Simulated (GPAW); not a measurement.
### How ZnS absorbs and reflects light

The structure is cubic, space group F-43m (No. 216). The conventional cell has a = 5.404 Å, b = 5.404 Å, c = 5.404 Å, α = 90.00°, β = 90.00°, γ = 90.00°. Zn has 4 S at 2.34 Å nearest. S has 4 Zn at 2.34 Å nearest. Farther neighbours and most contacts between anions are not listed.

```yaml
method: DFT, LDA, plane-wave PAW (GPAW data sets), scalar-relativistic, RPA, optical limit (and 1 further level or step)
program: GPAW 26.7.0
settings_of_one_run: response mesh 11×11×11, line width 0.15 eV, local field cutoff 50 eV, cutoff 500 eV, RPA kernel
cost: 2 runs, 41 s in all on 1 thread of Arm Neoverse V1, shared host (the runs of this entry)
notes: The database entry behind the starting cell differs from later determinations by our own check (about 0.1 % short). In this version of GPAW the matrix elements of the optical limit are incomplete, which can lower ε − 1 by up to a tenth where first-row anions or d states rule, and shift it by more in d metals. Excitons and phonon-assisted transitions are missing; LDA gaps are as a rule too small, which pulls the onset down and ε∞ up. Distinct maxima of Im ε, read by a parabola through the highest points, lie at 4.50 eV (7.0), 5.78 eV (11), 6.26 eV (10) and 7.86 eV (6.4).
electronic_dielectric_constant_eps_infinity_mean_over_x_y_and_z_by_symmetry_where_fewer_were_run_rpa: 6.03
main_peak_of_im_epsilon_first_axis: 5.78 eV
```

At this level (LDA, RPA) ZnS has ε∞ = 6.03 and n = 2.48 at 1550 nm, and Im ε peaks at 5.8 eV. On the mesh the gap is 1.86 eV and the least direct gap 1.86 eV.

[Machine, clock and banner lines and Python warnings are left out of the logs.]

[Logs are printed without paths, hosts, clocks, repeated set-up lines and the standing remarks that a program may print on its own settings, such as how far it seeks lower states.]

[Hosts, paths, dates, database ids (printed as entryN), source tags and the programs' standing remarks are cut or masked in the printed files.]
